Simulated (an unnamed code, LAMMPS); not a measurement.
# Liquid K(I,Br) at 1000 K (70 atoms): cheaper and dearer calculations compared

Aim: see how far forces, energy, pressure and gap of liquid K(I,Br) at 1000 K (70 atoms) move when the settings change, and what each change costs. A setting counts as converged where the r.m.s. difference of forces stays under 1 % of the r.m.s. force.

Calculated with the unnamed code; Kohn-Sham DFT, PBE, PAW (set soft_2, large core), plane waves.

### Step 1. Set-up

The cell holds 70 atoms: 35 K, 28 I and 7 Br. Its edges and angles: a = 15.490 Å, b = 15.490 Å, c = 15.490 Å, α = 90.0°, β = 90.0°, γ = 90.0°. 70 atoms (35 K, 28 I, 7 Br) placed at random at 2.45 g/cm³, melted at 1800 K for 10 ps at fixed volume with the Lennard-Jones and Coulomb ion parameters for SPC/E (Joung and Cheatham, J. Phys. Chem. B 112, 9020 (2008)), full charges. Snapshot at the end of a hold of 20 ps at 1000 K and fixed volume.

Before any run, some limits are plain. The starting topology of bonds comes from the classical model, and needn't be the one that DFT or experiment would give. The ion parameters were fitted for water, not for melts, so the starting structure of this cell may lie well off the real melt's. Only the Γ point is sampled in the main run, in a cell whose shortest periodic width is 15 Å. Spin–orbit coupling is left out, which matters for the levels of the heavy elements.

### Step 2. How the cell was made

A classical potential makes the cell.

This step: classical MD, Lennard-Jones and Coulomb ion parameters for SPC/E (Joung and Cheatham, J. Phys. Chem. B 112, 9020 (2008)), full charges (LAMMPS 22 Jul 2025 - Update 4).

Contents of in.lmp:

```
# melt-quench of K35I28Br7
units metal
atom_style charge
boundary p p p
region box block 0 15.4897 0 15.4897 0 15.4897
create_box 3 box
mass 1 39.0983   # K
mass 2 126.9045   # I
mass 3 79.9040   # Br
create_atoms 1 random 35 149880 NULL overlap 2.2 maxtry 2000
create_atoms 2 random 28 149887 NULL overlap 2.2 maxtry 2000
create_atoms 3 random 7 149894 NULL overlap 2.2 maxtry 2000
pair_style lj/cut/coul/long 9.0
pair_modify mix arithmetic tail yes
pair_coeff 1 1 0.018634 2.8384   # K
pair_coeff 2 2 0.001855 5.2011   # I
pair_coeff 3 3 0.001169 4.9017   # Br
set type 1 charge 1
set type 2 charge -1
set type 3 charge -1
kspace_style pppm 1.0e-4
neigh_modify delay 0 every 1 check yes
thermo_style custom step time temp pe press density
thermo_modify norm yes
timestep 0.002
thermo 100
min_style cg
minimize 1e-4 1e-4 200 2000
reset_timestep 0
velocity all create 1800 149881 mom yes dist gaussian
fix lim all nve/limit 0.05
fix lan all langevin 1800 1800 0.2 149882 zero yes
thermo 500
run 1000 post no
# [... 10 lines left out ...]
compute msd all msd com yes
thermo 2500
fix md all nvt temp 1000 1000 0.2
run 10000 post no
print "== T1000: mean square displacement over the hold $(c_msd[4]:%.2f) A^2"
unfix md
uncompute msd
write_dump all custom T1000.dump id type xs ys zs modify sort id
```

Started as:

```console
$ lmp -in in.lmp -log none -nocite
```

Numbers of over 12 decimals in the logs are rounded to 6 here.

The log of the run:

```text
LAMMPS (22 Jul 2025 - Update 4)
Created orthogonal box = (0 0 0) to (15.4897 15.4897 15.4897)
Created 35 atoms
Created 28 atoms
Created 7 atoms
PPPM initialization ...
  G vector (1/distance) = 0.30390187
  grid = 10 10 10
  estimated relative force accuracy = 7.2730136e-05
   Step          Time           Temp          PotEng         Press         Density
         0   0              0              12.86403       1544555.9      2.4489918
       100   0.2            0             -3.2506463     -1801.6642      2.4489918
       117   0.234          0             -3.2645181     -1518.9682      2.4489918
[... 21 lines left out ...]
   Step          Time           Temp          PotEng         Press         Density
[... 5 lines left out ...]
   Step          Time           Temp          PotEng         Press         Density
[... 2 lines left out ...]
     12500   25             1042.0869     -3.1773451      205.90764      2.4489918
     15000   30             1011.7023     -3.1408517      2847.9725      2.4489918
     17500   35             1077.4527     -3.1784954     -88.834209      2.4489918
     18500   37             1128.1495     -3.1409144      3279.6215      2.4489918
== T1000: mean square displacement over the hold 26.62 A^2
```

### Step 3. Plane-wave single point

The first run fixes the reference, at a cutoff of 420 eV.

Contents of input.yaml:

```yaml
crystal:
  lattice:
    - [15.4897, 0.0, 0.0]
    - [0.0, 15.4897, 0.0]
    - [0.0, 0.0, 15.4897]
  atoms:
    - { symbol: K, position: [0.28633, 0.60908, 0.31674] }
    - { symbol: K, position: [0.9199, 0.81906, 0.23081] }
    - { symbol: K, position: [0.628, 0.90179, 0.45294] }
    - { symbol: K, position: [0.41803, 0.22025, 0.20008] }
    - { symbol: K, position: [0.74494, 0.9722, 0.65221] }
    - { symbol: K, position: [0.11428, 0.01213, 0.67135] }
    - { symbol: K, position: [0.09281, 0.2051, 0.24183] }
    - { symbol: K, position: [0.58936, 0.41682, 0.1062] }
    - { symbol: K, position: [0.18433, 0.32853, 0.94273] }
    - { symbol: K, position: [0.62188, 0.04931, 0.03188] }
    - { symbol: K, position: [0.37591, 0.60372, 0.97184] }
    - { symbol: K, position: [0.71743, 0.30452, 0.36772] }
    - { symbol: K, position: [0.40023, 0.11027, 0.73606] }
    - { symbol: K, position: [0.41546, 0.40777, 0.78391] }
    - { symbol: K, position: [0.9975, 0.4266, 0.41346] }
    - { symbol: K, position: [0.70938, 0.27198, 0.70148] }
    - { symbol: K, position: [0.4467, 0.88109, 0.16855] }
    - { symbol: K, position: [0.92957, 0.09934, 0.88762] }
    - { symbol: K, position: [0.64994, 0.68814, 0.34258] }
    - { symbol: K, position: [0.11654, 0.97946, 0.0605] }
    - { symbol: K, position: [0.05379, 0.58507, 0.09497] }
    - { symbol: K, position: [0.92274, 0.71704, 0.50288] }
    - { symbol: K, position: [0.70952, 0.71517, 0.01727] }
    - { symbol: K, position: [0.15199, 0.55579, 0.6924] }
    - { symbol: K, position: [0.57683, 0.72439, 0.77699] }
    - { symbol: K, position: [0.32887, 0.8103, 0.7343] }
    - { symbol: K, position: [0.97445, 0.00752, 0.46234] }
    - { symbol: K, position: [0.0452, 0.26883, 0.61717] }
    - { symbol: K, position: [0.19055, 0.91539, 0.37476] }
    - { symbol: K, position: [0.89365, 0.3724, 0.0929] }
    - { symbol: K, position: [0.98424, 0.81537, 0.85752] }
    - { symbol: K, position: [0.75231, 0.0684, 0.32612] }
    - { symbol: K, position: [0.51038, 0.53136, 0.49393] }
    - { symbol: K, position: [0.38253, 0.21929, 0.47012] }
    - { symbol: K, position: [0.8273, 0.52719, 0.77606] }
    - { symbol: I, position: [0.13782, 0.80303, 0.55852] }
    - { symbol: I, position: [0.46553, 0.77286, 0.3582] }
    - { symbol: I, position: [0.90378, 0.2381, 0.34476] }
    - { symbol: I, position: [0.24026, 0.2458, 0.74284] }
    - { symbol: I, position: [0.49882, 0.28464, 0.63069] }
    - { symbol: I, position: [0.28001, 0.05082, 0.17238] }
    - { symbol: I, position: [0.04461, 0.675, 0.32843] }
    - { symbol: I, position: [0.4769, 0.92875, 0.63546] }
    - { symbol: I, position: [0.47627, 0.07624, 0.33982] }
    - { symbol: I, position: [0.86019, 0.38713, 0.6033] }
    - { symbol: I, position: [0.9246, 0.10577, 0.67291] }
    - { symbol: I, position: [0.13771, 0.56822, 0.90132] }
    - { symbol: I, position: [0.38415, 0.60464, 0.71853] }
    - { symbol: I, position: [0.26398, 0.71563, 0.12691] }
    - { symbol: I, position: [0.66374, 0.07081, 0.83485] }
    - { symbol: I, position: [0.53007, 0.80227, 0.98203] }
    - { symbol: I, position: [0.85332, 0.31382, 0.88789] }
    - { symbol: I, position: [0.43578, 0.41849, 0.30612] }
    - { symbol: I, position: [0.17962, 0.95866, 0.86403] }
    - { symbol: I, position: [0.89046, 0.89043, 0.03456] }
    - { symbol: I, position: [0.87669, 0.57453, 0.98484] }
    - { symbol: I, position: [0.64144, 0.21156, 0.17689] }
    - { symbol: I, position: [0.6804, 0.61153, 0.6158] }
    - { symbol: I, position: [0.6718, 0.88591, 0.21599] }
    - { symbol: I, position: [0.59115, 0.56016, 0.92289] }
    - { symbol: I, position: [0.1565, 0.12336, 0.48307] }
    - { symbol: I, position: [0.75328, 0.51008, 0.25696] }
    - { symbol: I, position: [0.09729, 0.3978, 0.15512] }
    - { symbol: Br, position: [0.83405, 0.86832, 0.40754] }
    - { symbol: Br, position: [0.16459, 0.43303, 0.51516] }
    - { symbol: Br, position: [0.88151, 0.83491, 0.683] }
    - { symbol: Br, position: [0.37748, 0.38963, 0.98352] }
    - { symbol: Br, position: [0.04121, 0.97878, 0.26205] }
    - { symbol: Br, position: [0.69591, 0.11043, 0.50482] }
    - { symbol: Br, position: [0.03475, 0.15527, 0.04214] }
kpoints:
  mp_grid: { grid: [1, 1, 1] }
hamiltonian:
  xc: pbe
  pseudopotentials: { kind: paw, core: large }
scf:
  occupations: { method: fixed }
output:
  forces: true
  stress: true
  populations: true
  dos:
    method: { smearing: { sigma: 0.15 } }
    de: 0.1
    projected: { site_lists: { Br: [Br], I: [I], K: [K] } }
  eigenvalues: true
  write_density: true
  write_potential: true
  volumetric_format: npy
```

Started as:

```console
$ dft run input.yaml --threads 8 --pin off --max-ram 15872MiB --backend cpu --events-out ev --progress --plain --runs-dir out
```

The log of the run:

```text
Engine: dft, aarch64-unknown-linux-gnu
Pseudopotentials: kind: paw
Pseudopotential: K, paw, valence charge 9, recommended cutoff 420 eV (normal), K.paw
Pseudopotential: I, paw, valence charge 7, recommended cutoff 420 eV (normal), I.paw#standard-large-core
Pseudopotential: Br, paw, valence charge 7, recommended cutoff 420 eV (normal), Br.paw
[... 5 lines on functional and potentials left out ...]
Crystal: 70 atoms, lattice volume = 3716.456 Å³
Basis set: ecut = 420 eV, 72599 PW (Γ), exchange–correlation on 216×216×216 points (8 copies of the dense FFT grid, shifted against one another)
Bands: 350, of which v1, the nominal top of the filled ones, is band 280 counted from 1 (279 counted from 0)
Symmetry: 1 space group operations
Space group: P1 (ITA 1), of the structure as read, at distance tolerance 1.5e-4 Å
k-points: 1
[... 7 lines on functional and potentials left out ...]
Initial density: superposition of atomic densities (chi_scale 0.1, normalization cell, long waves kept (reshape's long-wave potential 0.26 eV rms))
Initial wavefunctions: pseudopotential atomic-orbital guess
Functional: x = pbe(κ = 0.804, μ = 0.219515), c = pbe(β = 0.066725)
SCF iter   1: F=—  HF=-218114.776047 eV  |F-HF|=—  |Δ(HF+E_count)|=         —  Δρ=2.55e-2  dr2=4.51e1  ethr=3.10e-3  ⟨swp⟩=6.0  Hψ=1110  notcnv=0  defer=68
preconditioner: auto → Resta (q_TF=auto, 1.990 Å⁻¹)  ε∞=3.7  [insulator: Δε(μ)=1.563 eV  Ē_g=5.368 eV  n_scr=484 (ndim 8)  ℏωp=8.8 eV  f_vac=0.047  ε∞_Penn≈3.7]
SCF iter   2: F=—  HF=-218099.151600 eV  |F-HF|=—  |Δ(HF+E_count)|=    1.56e1  Δρ=9.67e-3  dr2=9.07e0  ethr=3.10e-3  ⟨swp⟩=3.0  Hψ=693  notcnv=0  defer=66
SCF iter   3: F=—  HF=-218095.985390 eV  |F-HF|=—  |Δ(HF+E_count)|=    3.17e0  Δρ=3.35e-3  dr2=8.90e-1  ethr=1.62e-3  ⟨swp⟩=3.0  Hψ=574  notcnv=0  defer=68
SCF iter   4: F=—  HF=-218096.140024 eV  |F-HF|=—  |Δ(HF+E_count)|=   1.55e-1  Δρ=8.09e-4  dr2=6.47e-2  ethr=1.59e-4  ⟨swp⟩=3.0  Hψ=401  notcnv=0  defer=68
SCF iter   5: F=—  HF=-218096.197375 eV  |F-HF|=—  |Δ(HF+E_count)|=   5.74e-2  Δρ=2.93e-4  dr2=8.66e-3  ethr=1.16e-5  ⟨swp⟩=4.0  Hψ=651  notcnv=0  defer=68
SCF iter   6: F=—  HF=-218096.215369 eV  |F-HF|=—  |Δ(HF+E_count)|=   1.80e-2  Δρ=7.47e-5  dr2=5.08e-4  ethr=1.55e-6  ⟨swp⟩=4.0  Hψ=531  notcnv=0  defer=68
SCF iter   7: F=—  HF=-218096.216543 eV  |F-HF|=—  |Δ(HF+E_count)|=   1.17e-3  Δρ=2.59e-5  dr2=4.90e-5  ethr=9.07e-8  ⟨swp⟩=2.0  Hψ=531  notcnv=0  defer=68
SCF iter   8: F=—  HF=-218096.219972 eV  |F-HF|=—  |Δ(HF+E_count)|=   3.43e-3  Δρ=9.71e-6  dr2=5.87e-6  ethr=8.75e-9  ⟨swp⟩=2.0  Hψ=630  notcnv=0  defer=68
SCF iter   9: F=—  HF=-218096.219978 eV  |F-HF|=—  |Δ(HF+E_count)|=   6.42e-6  Δρ=2.79e-6  dr2=6.04e-7  ethr=1.05e-9  ⟨swp⟩=2.0  Hψ=529  notcnv=0  defer=68
SCF iter  10: F=-218096.219979 eV  HF=-218096.219979 eV  |F-HF|=2.55e-8  |Δ(HF+E_count)|=   6.28e-7  Δρ=9.06e-7  dr2=5.73e-8  ethr=1.79e-11  ⟨swp⟩=32.0  Hψ=4269  notcnv=0
SCF 1 converged in 10 iterations: F = -218096.219979 eV  dr2 = 5.73e-8
  greatest PAW one-centre occupation: 0.988 electrons in one spin orbital (limit 2), on the K atom at site 19 (counted from 0), in its partial waves of l = 0
WARN: The input density's exchange-correlation potential varies sharply where the density is thin. Do not read a vacuum level from v_tot or v_xc, or from such a field of the output density. On a cell that repeats whose density bears no net charge and no dipole along the vacuum's axis use v_es (v_loc + v_h of the components); [...]
SCF converged after 10 iterations
Free energy (F): -218096.219979 eV
Harris-Foulkes:  -218096.219979 eV  (|F-HF|=2.55e-8)
Internal energy: -218096.219979 eV  (E = F + TS)
E sigma→0 (E₀):  -218096.219979 eV
Fermi energy:    1.022392 eV
--- Per-component energies (eV) ---
  E_band       = -5413.517333
  E_kinetic    = 12362.882072
  E_local      = -35241.666422  (includes V_loc(G=0)·N_el)
  E_nonlocal   = 3275.848875
  E_hartree    = 12338.961625
  E_xc         = -18637.148634
  E_vxc        = -9505.993808  (∫ρ·V_xc dr)
  E_paw        = -169364.485326  (= ΣΔE_a)
  E_vpaw       = -982.519818  (= ΣTr[D̂ρ^β])
  E_aug_tail   = 0.001053  (compensation charges beyond the density's cutoff)
  E_ewald      = -22830.613223
  E_smearing   = -0.000000  (= −TS)
  E_closure    = -0.000000  (closes the sum)
  Σ components = -218096.219979   (vs F -218096.219979, Δ=0.00e0)
--- Forces (eV/Å), atoms counted from 1 ---
  atom   1  K     -0.12907059    -0.02695675    -0.06178780
  atom   2  K     -0.09449773     0.07558898    -0.03433822
  atom   3  K     -0.43703090     0.37848105    -0.08805340
  atom   4  K     -0.13200785     0.07927624    -0.22498248
  atom   5  K     -0.14074274     0.28750913     0.14584076
  atom   6  K      0.18571230    -0.12691954    -0.12334517
  atom   7  K      0.11873129    -0.60059780    -0.08797715
  atom   8  K     -0.07266288     0.14507892    -0.07394107
  atom   9  K     -0.21256871    -0.02280146     0.22734268
  atom  10  K      0.08465871    -0.31939922     0.34102629
  atom  11  K     -0.13754884     0.00845476     0.03436518
  atom  12  K     -0.59846760     0.29315758     0.24246201
  atom  13  K      0.34068872    -0.17432816     0.09742536
  atom  14  K     -0.00305957    -0.19876535     0.22383498
[...]
atom  69  Br     0.00023753     0.01004022     0.26106812
  atom  70  Br     0.07702828     0.50237300     0.08443210
  max |Σ_I F_I| component: 6.19e-5 eV/Å
--- Stress (GPa, compression-positive) ---
        0.296070      -0.118890       0.046767
       -0.118890       0.052057       0.039916
        0.046767       0.039916       0.321546
  P = ⅓ Tr σ = 0.2232 GPa (2.232 kbar)
--- Band table (eV) ---
  k-point 0: bands = ["-29.8844", "-29.4635", "-29.2787", "-29.2616", [... 334 levels ...], "6.3664", "6.3854", "6.4026", "6.4183", "6.4653", "6.4760", "6.4916", "6.5115", "6.5372", "6.5593", "6.5703", "6.6066"]
--- Löwdin populations: 70 sites ---
  site symbol       q [e]
     0      K      8.2521
     1      K      8.2801
     2      K      8.2776
[...]
69     Br      7.7049
  spilling = 0.003592 (of n_electrons = 560.000000)
```

The job ended after 31 s (8 threads of Arm Neoverse V2, shared host; peak memory 3.9 GiB).

The program notes that potentials were chosen by core size and the exchange-correlation potential is rough where the density is thin.

The run gave:

* free energy: -218096.2200 eV
* free energy per atom: -3115.6603 eV/atom
* SCF cycles: 10
* pressure: 0.2232 GPa
* r.m.s. force component: 0.2334 eV/Å
* longest force: 0.8059 eV/Å
* Fermi energy: 1.022 eV
* gap (highest filled to lowest empty level): 2.359 eV
* spilling of the projection: 0.003592

The r.m.s. force component of 0.23 eV/Å and the pressure of 0.22 GPa set the scale for the differences below.

### Step 4. Cutoff 350 eV

A lower cutoff means fewer plane waves; the question is what that does to the forces. It goes from 420 to 350 eV.

input.yaml: that of step 3 with these lines changed.

```diff
@@ -23,4 +23,3 @@
   eigenvalues: true
-  write_density: true
-  write_potential: true
-  volumetric_format: npy
+basis:
+  ecutwfc: "350 eV"
```

The log of the run:

```text
Warning: basis.ecutwfc = 350 eV is below the records' recommended 420 eV, and the density's cutoff is lower with it unless basis.ecutrho_ratio is high enough to keep the records' density cutoff: compare with a run at a higher cutoff
[...]
Crystal: 70 atoms, lattice volume = 3716.456 Å³
Basis set: ecut = 350 eV, 55467 PW (Γ), exchange–correlation on 192×192×192 points (8 copies of the dense FFT grid, shifted against one another)
Bands: 350, of which v1, the nominal top of the filled ones, is band 280 counted from 1 (279 counted from 0)
Symmetry: 1 space group operations
[...]
k-points: 1
[...]
SCF iter   1: F=—  HF=-218114.578297 eV  |F-HF|=—  |Δ(HF+E_count)|=         —  Δρ=2.55e-2  dr2=4.49e1  ethr=3.10e-3  ⟨swp⟩=6.0  Hψ=1110  notcnv=0  defer=68
[...]
SCF iter   9: F=—  HF=-218096.007853 eV  |F-HF|=—  |Δ(HF+E_count)|=   6.74e-6  Δρ=2.98e-6  dr2=6.63e-7  ethr=1.06e-9  ⟨swp⟩=2.0  Hψ=529  notcnv=0  defer=68
SCF iter  10: F=-218096.007854 eV  HF=-218096.007854 eV  |F-HF|=3.73e-8  |Δ(HF+E_count)|=   6.37e-7  Δρ=9.67e-7  dr2=6.61e-8  ethr=1.79e-11  ⟨swp⟩=26.0  Hψ=3013  notcnv=0
SCF 1 converged in 10 iterations: F = -218096.007854 eV  dr2 = 6.61e-8
[...]
SCF converged after 10 iterations
Free energy (F): -218096.007854 eV
[...]
Internal energy: -218096.007854 eV  (E = F + TS)
E sigma→0 (E₀):  -218096.007854 eV
Fermi energy:    1.022396 eV
[...]
Σ components = -218096.007854   (vs F -218096.007854, Δ=0.00e0)
--- Forces (eV/Å), atoms counted from 1 ---
  atom   1  K     -0.12926235    -0.02680402    -0.06191760
  atom   2  K     -0.09461743     0.07543519    -0.03432603
  atom   3  K     -0.43705826     0.37845273    -0.08806491
  atom   4  K     -0.13208327     0.07935779    -0.22513083
[...]
atom  70  Br     0.07705566     0.50277202     0.08462579
  max |Σ_I F_I| component: 7.27e-5 eV/Å
--- Stress (GPa, compression-positive) ---
        0.297015      -0.118946       0.046855
       -0.118946       0.052934       0.039793
        0.046855       0.039793       0.322287
  P = ⅓ Tr σ = 0.2241 GPa (2.241 kbar)
--- Band table (eV) ---
[...]
--- Löwdin populations: 70 sites ---
  site symbol       q [e]
     0      K      8.2521
     1      K      8.2801
     2      K      8.2776
[...]
69     Br      7.7049
  spilling = 0.003593 (of n_electrons = 560.000000)
```

Wall time 20 s (8 threads); peak memory 3.1 GiB.

The program notes that the cutoff lies under the one recommended for these potentials.

Forces differ from the reference by 0.26 meV/Å r.m.s., 0.11 % of their size, well within a tolerance of 1 %; the energy by +3.0 meV/atom.

(Continued in part 2 of 3.)

[Logs are printed without paths, hosts, clocks, repeated set-up lines and the standing remarks that a program may print on its own settings, such as how far it seeks lower states.]

[Hosts, paths, dates, database ids (printed as entryN), source tags and the programs' standing remarks are cut or masked in the printed files.]
